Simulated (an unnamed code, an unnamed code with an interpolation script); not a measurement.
Rows from a G0W0 calculation on LiTaO3 (R3c) (unnamed code; G0W0 on LDA, plane waves, PAW; PAW set soft_1; 4×4×4 mesh, 440 empty bands, screening to 150 eV, PAW set soft_1 files), in eV. Spin-orbit coupling is left out.

```
row  k  band   start       Σx  Σc at the solution      Vxc
  A  Γ    v4   6.741  -25.849               4.524  -20.786
  B  Γ    c3  11.371  -13.921              -4.676  -19.787
  C  Γ    v3   6.855  -25.906               4.239  -21.142
  D  Γ    c4  13.110  -15.255              -5.215  -21.809
  E  Γ    v1   7.213  -25.939               4.453  -20.964
  F  Γ    c1  11.020  -13.616              -4.753  -19.580
```

Question: Give the quasiparticle energies and the shift of each level.

The quasiparticle equation reads E = start + Σx + Σc(E) − Vxc.

| row | E (eV) | shift (eV) |
| --- | --- | --- |
| A | 6.203 | −0.538 |
| B | 12.561 | +1.190 |
| C | 6.329 | −0.525 |
| D | 14.449 | +1.340 |
| E | 6.691 | −0.522 |
| F | 12.230 | +1.211 |

Limits: not at the basis limit; no spin-orbit coupling.

Measured cost: 3.4 min on 1 × NVIDIA H100 80GB HBM3 (shared by up to 6 runs) with 3 threads of AMD EPYC 7R13 (Zen 3), shared host (unnamed code, G0W0, LDA, LiTaO3, 10 atoms, k-mesh 4×4×4, cutoff 420 eV, 440 empty bands, screening cutoff 150 eV, contour deformation).

[Paths, hosts, dates, memory and timing lines, banners, echoed tables and standing remarks are left out of the program output.]

[Logs are printed without paths, hosts, clocks, repeated set-up lines and the standing remarks that a program may print on its own settings, such as how far it seeks lower states.]

[Runs of the session that timed out or met a known fault of the program may be left out.]

[Hosts, paths, dates, database ids (printed as entryN), source tags and the programs' standing remarks are cut or masked in the printed files.]
